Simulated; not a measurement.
# Charge state −1 of V_Al in AlN (F-43m), part 2 of 2

How does the lattice of AlN (F-43m) respond to V_Al at charge −1, and which states lie at the filling edge? The model is a cell of 54 host atoms with 1 Al taken out.

Plane-wave PAW DFT, r2SCAN; relaxation and single points of a defect supercell at fixed charge in a uniform background.

So far: The structure; Relaxation, r2SCAN.

## Step 3: Levels and charges at this geometry

Level of this step: plane-wave PAW DFT, r2SCAN; single point of a charged defect supercell on the structure relaxed with r2SCAN; PAW set soft_1.

The relaxed structure is kept and the sampling changed to a 2×2×2 shifted mesh. This run also reports how far each state near the gap is spread, and the spin density at the nuclei.

The sampling is now a 2×2×2 shifted mesh.

qm1_M2.point/input.yaml

```yaml
crystal:
  checkpoint: "../qm1_M2.relax.run"
  host: checkpoint
total_charge: -1
basis:
  ecutwfc: 500
  xc_grid: 2
hamiltonian:
  xc: r2scan
  pseudopotentials: { kind: paw, paw: { folder: soft_1 } }
kpoints:
  mp_grid: { grid: [2, 2, 2], shift: [0.5, 0.5, 0.5] }
magnetization:
  spin_polarized: true
  initial_magnetization: 2
  spin_locking: { lock_magnetization: hard }
scf:
  occupations: { method: fermi_dirac, width: 0.01 }
  max_iter: 60
output:
  forces: true
  eigenvalues: true
  charged_corrections:
    epsilon: 4.64
    static_epsilon: 8.51
    defect_position: [0.333333, 0.666667, 0.666667]
  eigenstates: { localisation: true }
  populations: true
  efg: {}
checkpoint:
  read: "../qm1_M2.relax.run"
  write: "../qm1_M2.point.run"
  compress: false
  write_wavefunctions: false
  write_every: 100000
```

Command:

```console
$ dft run input.yaml --threads 8 --pin off --max-ram 15073MiB --backend cpu --events-out ev --progress --plain --runs-dir out
```

Numbers of over 12 decimals in the logs are rounded to 6 here.

The log of the run:

```text
[...]
crystal.checkpoint: the structure is that of <dir>, a `relax` run, at its step 7: its result, under r2scan at a charge of -1 e; 53 atoms read, 0 with a starting moment; crystal.structure_sha256 for this input is
[...]
Crystal: 53 atoms, lattice volume = 513.928 Å³
Basis set: ecut = 500 eV, 13107 PW (Γ), exchange–correlation on 144×144×144 points (8 copies of the dense FFT grid, shifted against one another)
Bands: 161, of which v1, the nominal top of the filled ones, is band 107 counted from 1 (106 counted from 0)
Symmetry: 1 space group operations
[...]
k-points: 4 of 8 (time reversal used)
[...]
Stability of the state it starts from, as read at its close in the collinear treatment: not read, because the mixer in use, unlike msr1, does not test its closes by its own steps (another_mixer); its run was given moments
Starting moments: Σ|m| = 2 μB on 53 of 53 sites; this step starts from the density that it was given
[...]
SCF iter  14: F=-24505.852422 eV  HF=-24505.852422 eV  |F-HF|=8.47e-9  |Δ(HF+E_count)|=   3.12e-8  Δρ=1.17e-6 (↑1.17e-6 ↓1.14e-6)  dr2=1.38e-8  dr2_τ=2.24e-10  dr2_m=8.53e-10  M=2.000 μB ∫|m|=2.256 μB  ethr=4.67e-11  ⟨swp⟩=20.5  Hψ=8191  notcnv=0
SCF 1 converged in 14 iterations: F = -24505.852422 eV  dr2 = 1.38e-8
[...]
this state was not tested for a lower state beside it, because the mixer in use, unlike msr1, does not test its closes by its own steps (another_mixer; see scf.mixing.algorithm and scf.lower_state_search)
SCF converged after 14 iterations
Magnetization: 2.0000 μB (108.0000 up, 106.0000 down)
Absolute magnetization: 2.2600 μB (∫|ρ↑−ρ↓|, with the PAW one-centre terms)
[...]
Per-site moments (μB) at R_I (Å): [(3.1155532539863784e-6, 0.755352), (-0.000496491, 0.756975), (7.63375925984796e-6, 0.755373), [... 50 left out ...]
Free energy (F): -24505.852422 eV
[...]
Internal energy: -24505.852422 eV  (E = F + TS)
E sigma→0 (E₀):  -24505.852422 eV
Entropy (-TS):   -0.000000 eV (-0.000 meV/atom)
Fermi energy:    8.789724 (↑ 9.874264, ↓ 8.789724) eV
[...]
--- Forces (eV/Å), atoms counted from 1 ---
  atom   1  Al     0.11605918     0.01173206     0.00765105
  atom   2  N     -0.11222471    -0.06500954    -0.06385224
  [... 2 atoms left out ...]
  atom   5  Al    -0.06718230     0.01800885    -0.29787850
  [... 7 atoms left out ...]
  atom  13  Al    -0.06708258    -0.30056035     0.01983832
  [... 4 atoms left out ...]
  atom  18  N     -0.00821962     0.08087172     0.07757556
  [... 4 atoms left out ...]
  atom  23  Al     0.40123322    -0.62706784     0.40024834
  [... 1 atom left out ...]
  atom  25  Al    -0.29800529    -0.06515182     0.01127088
  [... 4 atoms left out ...]
  atom  30  N      0.08538745    -0.01443478     0.08618504
  atom  31  Al     0.40451605     0.40267108    -0.63231453
  [... 2 atoms left out ...]
  atom  34  N      0.08659289     0.08682371    -0.01668282
  atom  35  N     -0.13396938    -0.13820556    -0.13722948
  [... 16 atoms left out ...]
  atom  52  Al    -0.62866624     0.40476462     0.40554337
  [... 1 atom left out ...]
  max |Σ_I F_I| component: 1.62e-2 eV/Å
--- PAW observables at the nuclei: V_zz in 10²¹ V/m², potentials from the cell's mean, atoms counted from 1 ---
  [... 8 lines on atoms farther from the defect left out ...]
  atom   5  Al V_zz =    -1.094443   η = 0.9193   by run symmetry: allowed
            electrostatic potential = -1232.481041 V   contact ρ = 10108.749049 e/Å³   contact ρ_s (e/Å³): all electrons -0.115019, valence -0.113403
  [... 14 lines on atoms farther from the defect left out ...]
  atom  13  Al V_zz =    -1.090945   η = 0.9305   by run symmetry: allowed
[...]
atom  18  N  V_zz =    +5.934208   η = 0.0105   by run symmetry: allowed
[...]
atom  23  Al V_zz =    -2.346397   η = 0.1143   by run symmetry: allowed
[...]
atom  25  Al V_zz =    -1.106137   η = 0.9205   by run symmetry: allowed
[...]
atom  30  N  V_zz =    +5.918121   η = 0.0104   by run symmetry: allowed
[...]
atom  31  Al V_zz =    -2.353129   η = 0.1148   by run symmetry: allowed
[...]
atom  34  N  V_zz =    +5.937704   η = 0.0099   by run symmetry: allowed
[...]
atom  35  N  V_zz =    +2.582423   η = 0.0011   by run symmetry: allowed
[...]
atom  52  Al V_zz =    -2.351296   η = 0.1186   by run symmetry: allowed
[...]
--- Charged-cell corrections in eV (Makov–Payne, q = -1.000 e, ε = 4.640 of the electrons, 8.510 with the ions) ---
[...]
E_corr1          = +0.559512  (monopole, q²α_M/2εL)
  F Makov-Payne    = n/a  (the rows are of the electrons' constant alone; dft place-levels tells what screens the charge)
[...]
--- Band table (eV; the first three rows and the last of 8) ---
[...]
[... further k-points left out ...]
--- Löwdin populations: 53 sites ---
  site symbol       q [e]    m [muB]
     0     Al      1.8597     0.0001
     1      N      6.0901    -0.0007
  [... 2 atoms left out ...]
     4     Al      1.8657    -0.0153
  [... 7 atoms left out ...]
    12     Al      1.8657    -0.0153
  [... 4 atoms left out ...]
    17      N      5.8942     0.5420
  [... 4 atoms left out ...]
    22     Al      1.8711    -0.0090
  [... 1 atom left out ...]
    24     Al      1.8656    -0.0153
  [... 4 atoms left out ...]
    29      N      5.8949     0.5409
    30     Al      1.8711    -0.0090
  [... 2 atoms left out ...]
    33      N      5.8943     0.5425
    34      N      6.0153     0.2623
  [... 16 atoms left out ...]
    51     Al      1.8711    -0.0090
  [... 1 atom left out ...]
  spilling = 0.008412 (of n_electrons = 214.000000)
```

Run time: 1.9 min. Hardware: 8 threads of Arm Neoverse N1, shared host; peak memory 4.1 GiB.

Under r2SCAN at a 2×2×2 shifted mesh the largest force component on this structure is 0.63 eV/Å, so it isn't at rest in these settings.

From eigenstates.tsv, first k-point; energies on the run's zero. The participation number counts the atoms that a state is spread over, of 53; bands count from 0.

| spin | band | energy (eV) | occupation | participation | largest share on | share |
| --- | --- | --- | --- | --- | --- | --- |
| down | 100 | 7.057 | 1.00 | 20.8 | N35 | 0.13 |
| down | 101 | 7.057 | 1.00 | 21.5 | N35 | 0.13 |
| down | 102 | 7.062 | 1.00 | 18.4 | N18 | 0.11 |
| down | 103 | 7.178 | 1.00 | 27.7 | N35 | 0.09 |
| down | 104 | 7.178 | 1.00 | 27.7 | N35 | 0.09 |
| down | 105 | 8.639 | 1.00 | 3.9 | N35 | 0.48 |
| down | 106 | 9.306 | 0.00 | 3.7 | N30 | 0.48 |
| down | 107 | 9.307 | 0.00 | 3.7 | N18 | 0.37 |
| down | 108 | 12.671 | 0.00 | 47.2 | Al9 | 0.03 |
| down | 109 | 12.752 | 0.00 | 48.3 | Al9 | 0.03 |
| down | 110 | 12.752 | 0.00 | 48.3 | Al15 | 0.03 |
| up | 102 | 6.971 | 1.00 | 22.9 | N35 | 0.11 |
| up | 103 | 7.104 | 1.00 | 25.9 | N35 | 0.07 |
| up | 104 | 7.104 | 1.00 | 25.9 | N35 | 0.07 |
| up | 105 | 7.685 | 1.00 | 5.2 | N34 | 0.31 |
| up | 106 | 7.687 | 1.00 | 5.3 | N30 | 0.38 |
| up | 107 | 7.718 | 1.00 | 3.0 | N35 | 0.56 |
| up | 108 | 12.651 | 0.00 | 47.2 | Al9 | 0.03 |
| up | 109 | 12.743 | 0.00 | 48.2 | Al9 | 0.03 |
| up | 110 | 12.743 | 0.00 | 48.2 | Al9 | 0.03 |
| up | 111 | 13.509 | 0.00 | 51.1 | Al7 | 0.03 |
| up | 112 | 13.555 | 0.00 | 46.8 | Al15 | 0.03 |

Under r2SCAN at the first k-point of a 2×2×2 shifted mesh, the highest filled state is spin down, spread over 4 of 53 atoms, and the lowest empty one, 0.67 eV above it, is spin down, spread over 4 of 53 atoms.

Löwdin populations of the atoms near the centre, and their excess over far atoms of the same element, which can also hold differences between inequivalent host sites (the log counts sites from 0):

| atom | distance from the centre (Å) | electrons | excess |
| --- | --- | --- | --- |
| N35 | 1.89 | 6.015 | -0.069 |
| N18 | 1.96 | 5.894 | -0.190 |
| N30 | 1.96 | 5.895 | -0.189 |
| N34 | 1.97 | 5.894 | -0.190 |
| Al31 | 2.94 | 1.871 | 0.012 |
| Al23 | 2.95 | 1.871 | 0.012 |
| Al52 | 2.95 | 1.871 | 0.012 |
| Al13 | 2.98 | 1.866 | 0.006 |

The largest moments in the atoms' spheres: N34 0.36, N18 0.36, N30 0.36, N35 0.17, N20 0.05, N41 0.05 μB.

Contact couplings A = (2/3) μ0 ge μB gN μN ρs / (2S h), for each element's most abundant magnetic isotope:

| atom | isotope | distance from the centre (Å) | contact spin density (e/Å³) | A (MHz) |
| --- | --- | --- | --- | --- |
| N18 | 14N | 1.96 | 0.657 | 15.7 |
| N34 | 14N | 1.97 | 0.653 | 15.6 |
| N30 | 14N | 1.96 | 0.653 | 15.6 |
| Al21 | 27Al | 2.98 | -0.115 | -10.0 |
| Al50 | 27Al | 2.98 | -0.115 | -9.9 |
| Al5 | 27Al | 2.98 | -0.115 | -9.9 |
| Al25 | 27Al | 2.98 | -0.115 | -9.9 |
| Al13 | 27Al | 2.98 | -0.115 | -9.9 |
| Al46 | 27Al | 2.98 | -0.115 | -9.9 |
| Al33 | 27Al | 3.00 | -0.112 | -9.7 |

From the caveats of place-levels on the r2SCAN run of this state at a 2×2×2 shifted mesh, each cut to its opening words:

- charge −1 (2 μB): its alignment with the host at atomic sites is doubtful: the mean over the far sites moves by +0.0833 eV from their farther parts to their nearer, more than [...]
- charge −1 (2 μB): the host's ions (past the first shell or, of a walk that freed a part, those that it held) aren't shown at rest: they stand up to 0.062 Å off their sites, 0.93 [...]
- charge −1 (2 μB): flagged: stability check not made

## Step 4: What came out

```yaml
charge: −1
total_moment: 2.00 μB, locked in the input
energy_gained_in_the_first_finished_relaxation_of_this_state_as_set_up: 2.37 eV, from the randomly displaced start
largest_displacement_from_the_ideal_sites: 0.13 Å
atoms_nearest_to_the_centre: N 1.89, N 1.96, N 1.96, N 1.97, Al 2.94, Al 2.95, Al 2.95, Al 2.98, Al 2.98, Al 2.98, Al 2.98, Al 2.98, Al 2.98, Al 3.00 Å
correction_by_place_levels_image_charge_and_alignment_r2scan: 0.69 eV
highest_filled_state_at_the_first_k_point: spin down, spread over 4 of 53 atoms
lowest_empty_state_at_the_first_k_point: 0.67 eV above it, spin down, spread over 4 of 53 atoms
largest_moment_in_an_atom_s_sphere: 0.36 μB on N34; 2 others come within a tenth of that
```

At charge −1 the cell relaxes by 2.37 eV from its start (a figure that depends in part on that start) in its first finished relaxation; after the last one (r2SCAN) atoms stand up to 0.13 Å from the ideal sites; at the first k-point the highest filled state is spread over 4 of 53 atoms and the lowest empty one lies 0.67 eV above it. place-levels (r2SCAN) holds charge −1 at 2 μB (lowest) and 0 μB (0.60 eV over the lowest), and puts (0/−1) at 1.68 eV and (−1/−2) at 2.52 eV above the valence top, with a gap of 3.99 eV. The energy fell by 2.366 eV from the randomly displaced start; against the sites as typed, N34 ends farthest off, by 0.13 Å, once the mean shift is taken out. Against a neutral run at the same places, place-levels reads the difference in charge as narrow (0.57 Å where it is widest against the cell, wide from 1.27 Å); the carrier so read can be that of either run. Keep in mind: the images are only 9.0 Å apart; r2SCAN makes the gap too small and tends to spread out bound carriers; force components of up to 0.63 eV/Å remain in a run at the final settings.

[Logs are printed without paths, hosts, clocks, repeated set-up lines and the standing remarks that a program may print on its own settings, such as how far it seeks lower states.]

[Hosts, paths, dates, database ids (printed as entryN), source tags and the programs' standing remarks are cut or masked in the printed files.]

[A defect's name tells the site on which it was built; relaxed atoms can leave that site.]

[For some hosts the program warned that the k-mesh of the response run may be too coarse for force constants and the static dielectric constant; such warnings are not shown here.]
